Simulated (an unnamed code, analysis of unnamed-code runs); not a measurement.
# A hop of Mg in MgF2 (P4_2/mnm), charge −2, part 3 of 3

Wanted: path and barrier of a jump of Mg in MgF2 (P4_2/mnm) at charge −2. The case: V_Mg hop (3.6 Å), in a cell of 72 host atoms with 1 Mg taken out.

unnamed code; plane-wave PAW DFT, PBEsol; nudged elastic band between two relaxed defect structures at fixed charge in a uniform background; PAW set soft_1.

So far: The starting structure; Relaxation of the start point, charge −2; Relaxation of the end point, charge −2; Nudged elastic band, charge −2.

**4. Nudged elastic band, charge −2 (continued)**

Track of the atom that was set to move:

| image | x (Å) | y (Å) | z (Å) | nearest neighbour | distance (Å) |
| --- | --- | --- | --- | --- | --- |
| 0 | 6.91 | 6.911 | 4.622 | F | 1.885 |
| 1 | 6.529 | 6.534 | 4.696 | F | 1.848 |
| 2 | 6.041 | 6.066 | 4.745 | F | 1.813 |
| 3 | 5.663 | 5.67 | 4.94 | F | 1.776 |
| 4 | 5.259 | 5.249 | 5.315 | F | 1.755 |
| 5 | 4.882 | 4.876 | 5.825 | F | 1.812 |
| 6 | 4.632 | 4.632 | 6.134 | F | 1.862 |

The band met its tolerance of 0.04 eV/Å after 8 iterations, with image 4 on top (the start counts as 0). Mg61, which moves farthest between the ends, has 6 F at 1.89 to 2.06 Å nearest at the start and 3 F at 1.76 to 1.89 Å at the top.

**5. Single point at the start point, PBEsol, denser k-mesh**

Three single points on a mesh of more k-points (start, top, end) test the sampling. The start is shown; top and end are run alike.

This step: plane-wave PAW DFT, PBEsol; single point of a defect supercell on a structure of the PBEsol path; PAW set soft_1.

Input file qm2.start.mesh/input.yaml:

```yaml
crystal:
  lattice:
    - [9.27873723, 0.0, 0.0]
    - [0.0, 9.27873723, 0.0]
    - [0.0, 0.0, 9.19092355]
  atoms:
    - { symbol: Mg, position: [0.2498519, 0.24988437, 0.16679638] }
    - { symbol: Mg, position: [-0.00011731, -4.079e-05, -0.00022617] }
[... 25 atom lines left out ...]
    - { symbol: F, position: [0.39115609, 0.60867271, 0.47564769] }
[... 5 atom lines left out ...]
    - { symbol: F, position: [0.39113559, 0.6086549, 0.8578776] }
[... 13 atom lines left out ...]
    - { symbol: F, position: [0.608631, 0.39119855, 0.47562949] }
[... 5 atom lines left out ...]
    - { symbol: F, position: [0.60850974, 0.3910557, 0.85801019] }
[... 6 atom lines left out ...]
    - { symbol: Mg, position: [0.74471267, 0.74477298, 0.50287465] }
    - { symbol: Mg, position: [0.49987299, 0.4999243, 0.34113436] }
[... 1 atom line left out ...]
    - { symbol: F, position: [0.9023584, 0.59722168, 0.49861177] }
    - { symbol: F, position: [0.65364378, 0.65369907, 0.33032004] }
    - { symbol: F, position: [0.59712716, 0.90237842, 0.49867345] }
    - { symbol: Mg, position: [0.74475838, 0.74482499, 0.83066324] }
    - { symbol: F, position: [0.85085703, 0.85095171, 0.6667593] }
[... 1 atom line left out ...]
    - { symbol: F, position: [0.65846914, 0.65830883, 0.66679162] }
    - { symbol: F, position: [0.59713095, 0.90238627, 0.8348762] }
total_charge: -2
basis:
  ecutwfc: 420
  xc_grid: 2
hamiltonian:
  xc: pbesol
  pseudopotentials: { kind: paw, paw: { folder: soft_1 }, xc_functional: pbe }
kpoints:
  mp_grid: { grid: [2, 2, 2], shift: [0.5, 0.5, 0.5] }
scf:
  occupations: { method: fixed }
  max_iter: 150
output:
  forces: true
  eigenvalues: true
checkpoint:
  write: "../qm2.start.mesh.run"
  compress: false
  write_wavefunctions: false
  write_every: 100000
```

The run is started by

```
dft run input.yaml --threads 4 --pin off --max-ram 8478MiB --backend cpu --events-out ev --progress --plain --runs-dir out
```

Numbers of over 12 decimals in the logs are rounded to 6 here.

The program printed:

```text
[...]
Crystal: 71 atoms, lattice volume = 791.292 Å³
Basis set: ecut = 420 eV, 15483 PW (Γ), exchange–correlation on 128×128×128 points (8 copies of the dense FFT grid, shifted against one another)
Bands: 355, of which v1, the nominal top of the filled ones, is band 284 counted from 1 (283 counted from 0)
Symmetry: 1 space group operations
[...]
k-points: 4 of 8 (time reversal used)
[...]
SCF iter   1: F=—  HF=-82524.205078 eV  |F-HF|=—  |Δ(HF+E_count)|=         —  Δρ=1.13e-1  dr2=6.76e1  ethr=3.10e-3  ⟨swp⟩=5.0  Hψ=5079  notcnv=0  defer=272
[...]
SCF iter   3: F=—  HF=-82501.674337 eV  |F-HF|=—  |Δ(HF+E_count)|=    2.34e0  Δρ=1.77e-2  dr2=2.75e0  ethr=2.39e-3  ⟨swp⟩=2.0  Hψ=2208  notcnv=0  defer=164
[...]
Internal energy: -82501.088728 eV  (E = F + TS)
E sigma→0 (E₀):  -82501.088728 eV
Fermi energy:    2.630340 eV
[...]
--- Forces (eV/Å), atoms counted from 1 ---
  atom   1  Mg    -0.00006693     0.00075831    -0.00043114
  atom   2  Mg    -0.00015132    -0.00041059    -0.00083247
  [... 25 atoms left out ...]
  atom  28  F     -0.00070776     0.00106884     0.00142708
  [... 19 atoms left out ...]
  atom  48  F      0.00061241    -0.00131747     0.00139991
  [... 12 atoms left out ...]
  atom  61  Mg     0.00077911     0.00031855    -0.00481587
  atom  62  Mg     0.00006359     0.00005023     0.00502924
  [... 1 atom left out ...]
  atom  64  F      0.00052598    -0.00038614    -0.00140218
  atom  65  F      0.00026758     0.00013400    -0.00086236
  atom  66  F     -0.00057989     0.00041749    -0.00175374
  atom  67  Mg    -0.00010695    -0.00086296     0.00550983
  atom  68  F     -0.00085273    -0.00117723     0.00022815
  [... 1 atom left out ...]
  atom  70  F     -0.00215215    -0.00019600     0.00034105
  [... 1 atom left out ...]
  max |Σ_I F_I| component: 3.87e-6 eV/Å
--- Band table (eV) ---
[...]
[... further k-points left out ...]
[key lines of the parts left out:]
SCF converged after 11 iterations
Free energy (F): -82501.088728 eV
```

The job ended after 65 s (4 threads of Arm Neoverse V1, shared host; peak memory 4.5 GiB; 4.2 min of CPU time).

This step gave:

* free energy: -82501.0887 eV

**6. Barrier from single points, PBEsol, denser k-mesh**

Analysis of the runs above: barrier from PBEsol single points on the PBEsol path; PAW set soft_1.

It gives:

| Quantity | Value |
| --- | --- |
| barrier forward | 1.499 eV |
| barrier backward | 1.499 eV |
| end less start | 2.97e-5 eV |

This gives 1.499 eV against the band's 1.499 eV (backward 1.499 against 1.499 eV). This mesh holds only the band's own point and its sign variants, so it tests the average over those and no finer sampling.

**7. Single point at the start point, r2SCAN**

Three single points with a meta-GGA, at its higher cutoff of 500 eV, show what it does to the barrier on the path found. The start is shown; top and end are run alike.

This step: plane-wave PAW DFT, r2SCAN; single point of a defect supercell on a structure of the PBEsol path; PAW set soft_1.

qm2.start.r2scan/input.yaml, as its differences from qm2.start.mesh/input.yaml of step 5:

```diff
@@ -30,9 +30,9 @@
 basis:
-  ecutwfc: 420
+  ecutwfc: 500
   xc_grid: 2
 hamiltonian:
-  xc: pbesol
-  pseudopotentials: { kind: paw, paw: { folder: soft_1 }, xc_functional: pbe }
+  xc: r2scan
+  pseudopotentials: { kind: paw, paw: { folder: soft_1 } }
 kpoints:
-  mp_grid: { grid: [2, 2, 2], shift: [0.5, 0.5, 0.5] }
+  mp_grid: { grid: [1, 1, 1], shift: [0.25, 0.25, 0.25] }
 scf:
@@ -44,3 +44,3 @@
 checkpoint:
-  write: "../qm2.start.mesh.run"
+  write: "../qm2.start.r2scan.run"
   compress: false
```

The program printed:

```text
[...]
Crystal: 71 atoms, lattice volume = 791.292 Å³
Basis set: ecut = 500 eV, 20053 PW (Γ), exchange–correlation on 144×144×144 points (8 copies of the dense FFT grid, shifted against one another)
Bands: 355, of which v1, the nominal top of the filled ones, is band 284 counted from 1 (283 counted from 0)
Symmetry: 1 space group operations
[...]
k-points: 1
[...]
SCF iter   1: F=—  HF=-83306.608007 eV  |F-HF|=—  |Δ(HF+E_count)|=         —  Δρ=1.05e-1  dr2=5.52e1  dr2_τ=7.09e-1  ethr=3.10e-3  ⟨swp⟩=5.0  Hψ=1126  notcnv=0  defer=68
[...]
SCF iter   9: F=-83294.336707 eV  HF=-83294.336707 eV  |F-HF|=1.78e-9  |Δ(HF+E_count)|=   1.06e-6  Δρ=3.88e-6  dr2=7.79e-8  dr2_τ=4.56e-9  ethr=1.76e-11  ⟨swp⟩=14.0  Hψ=1577  notcnv=0
SCF 1 converged in 9 iterations: F = -83294.336707 eV  dr2 = 7.79e-8
[...]
SCF converged after 9 iterations
Free energy (F): -83294.336707 eV
[...]
Internal energy: -83294.336707 eV  (E = F + TS)
E sigma→0 (E₀):  -83294.336707 eV
Fermi energy:    2.121685 eV
[...]
--- Forces (eV/Å), atoms counted from 1 ---
  atom   1  Mg     0.00809045     0.00901625    -0.00045543
  atom   2  Mg    -0.00021934    -0.00047354    -0.00367207
  [... 25 atoms left out ...]
  atom  28  F     -0.01442049     0.01492057    -0.01763831
  [... 19 atoms left out ...]
  atom  48  F      0.01441739    -0.01508217    -0.01769132
  [... 12 atoms left out ...]
  atom  61  Mg    -0.00849245    -0.00908258    -0.00296555
  atom  62  Mg     0.00021616     0.00022224     0.02407424
  [... 1 atom left out ...]
  atom  64  F     -0.01211166     0.00943219    -0.00330892
  atom  65  F     -0.01038544    -0.01055123    -0.00328334
  atom  66  F      0.00920424    -0.01219149    -0.00371607
  atom  67  Mg    -0.00945159    -0.01036007     0.00375720
  atom  68  F      0.00229158     0.00191238     0.00022389
  [... 1 atom left out ...]
  atom  70  F      0.02067374     0.02289129     0.00023002
  [... 1 atom left out ...]
  max |Σ_I F_I| component: 2.23e-3 eV/Å
--- Band table (eV) ---
[...]
```

Elapsed: 26 s, on 4 threads; peak memory 2.1 GiB; 1.7 min of CPU time.

Numbers from this step:

- free energy: -83294.3367 eV

**8. Barrier from single points, r2SCAN**

Analysis of the runs above: barrier from r2SCAN single points on the PBEsol path; PAW set soft_1.

It gives:

```
barrier forward  : 1.592 eV
barrier backward : 1.592 eV
end less start   : 2.49e-5 eV
```

This gives 1.592 eV against the band's 1.499 eV.

**9. Outcome**

* barrier forward: 1.50 eV
* barrier backward: 1.50 eV
* end less start: 0.00 eV
* hop length: 3.56 Å
* band iterations, as the log counts them: 8
* barrier from single points, PBEsol, denser k-mesh: 1.50 eV
* barrier from single points, r2SCAN: 1.59 eV

What this shows: The top of the band lies 1.50 eV above the start and 1.50 eV above the end. With an assumed prefactor of 1e13 per second it gives one hop a second along this one path at about 580 K; whether such hops link up through the crystal wasn't checked. At the top Mg61 stands 1.76 Å from its nearest F, 0.13 Å closer than at the start. Across functionals on this path (PBEsol 1.499 and r2SCAN 1.592 eV) the forward values spread by 0.093 eV. The order of the top as a saddle was not checked for all atoms, so a bent path could be lower. No image-charge correction is applied; it largely cancels along a path if the charge stays localised alike. Limits: one k-point off the zone centre stands for the whole zone.

[Logs are printed without paths, hosts, clocks, repeated set-up lines and the standing remarks that a program may print on its own settings, such as how far it seeks lower states.]

[Hosts, paths, dates, database ids (printed as entryN), source tags and the programs' standing remarks are cut or masked in the printed files.]
